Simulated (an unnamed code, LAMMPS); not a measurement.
**What do other settings change for glassy 73SiO2-23BaO-4TiO2 (mol %) (72 atoms)?**

Density of this cell: 3.36 g/cm³. The cell holds 72 atoms: 19 Si, 6 Ba, 1 Ti and 46 O. Cell: a = 10.195 Å, b = 10.195 Å, c = 10.195 Å, α = 90.0°, β = 90.0°, γ = 90.0°. 72 atoms (19 Si, 6 Ba, 1 Ti, 46 O) placed at random at 3.15 g/cm³, melted at 4000 K for 10 ps at fixed volume with the Morse and Coulomb pair potential with partial charges (Pedone, Malavasi, Menziani, Cormack and Segre, J. Phys. Chem. B 110, 11780 (2006)). Quenched from 4000 K to 300 K at 8 K/ps and fixed volume, held 10 ps at zero pressure.

Geometry: as built.

Reference run: Kohn-Sham DFT, PBE, PAW (set soft_2), plane waves (unnamed code), cutoff 420 eV, Γ point, fixed occupations.

```
r.m.s. force component                           : 1.327 eV/Å
pressure                                         : 4 GPa
gap (highest filled to lowest empty level) : 2.663 eV
SCF cycles                                       : 10
time                                             : 6.8 s on 4 threads of Intel Xeon 6975P-C (Granite Rapids), shared host
```

**Question.** The same geometry is run again with each of these changes. How far do the results move, and how long does each run take?
- functional HSE06
- functional r2SCAN (500 eV)
- functional LDA
- functional PBE0
- functional PBEsol
- functional B3LYP
- scf.mixing.algorithm = "anderson", scf.mixing.beta = 0.3 and scf.mixing.ndim = 2

Each row is set against the plane-wave reference (Kohn-Sham DFT, PBE, PAW (set soft_2), plane waves; r.m.s. force component 1.33 eV/Å). Energies are set beside the reference only for runs with its functional, potentials and electron count. Times are for 4 threads of Intel Xeon 6975P-C (Granite Rapids), shared host. The reference's time includes grids, which some other runs skip.

```
                                                                             run  Δ force, r.m.s. (meV/Å)  share of r.m.s. force (%)  Δ energy (meV/atom)  Δ pressure (GPa)  Δ gap (eV)  cycles   time  host memory (GiB)
                                                                       reference                        -                          -                    -                 -           -      10  6.8 s                1.3
                                                                functional HSE06                      187                       14.1                    -             -4.31        1.61      19   97 s                3.0
                                                      functional r2SCAN (500 eV)                      156                       11.8                    -             -4.17       0.335      10   18 s                2.7
                                                                  functional LDA                      168                       12.6                    -             -6.85     -0.0226      11  6.4 s                1.2
                                                                 functional PBE0                      191                       14.4                    -             -4.41        2.39      18   99 s                3.0
                                                               functional PBEsol                     54.7                       4.12                    -             -2.96      0.0058      11  6.5 s                1.3
                                                                functional B3LYP                      187                       14.1                    -             -2.46        1.86      18   96 s                3.0
scf.mixing.algorithm = "anderson", scf.mixing.beta = 0.3 and scf.mixing.ndim = 2                    0.024                     0.0018                    0                 0      2.0e-4      16  7.7 s                1.3
```

Among the changes of functional, dispersion, potentials or spin set against this reference, functional PBE0 moves the forces most, by 191 meV/Å r.m.s. (14 %). The setting scf.mixing.algorithm = "anderson", scf.mixing.beta = 0.3 and scf.mixing.ndim = 2 changes forces by 0.024 meV/Å r.m.s. The gap changes by +1.61 eV with HSE06. 

[Logs are printed without paths, hosts, clocks, repeated set-up lines and the standing remarks that a program may print on its own settings, such as how far it seeks lower states.]

[Hosts, paths, dates, database ids (printed as entryN), source tags and the programs' standing remarks are cut or masked in the printed files.]
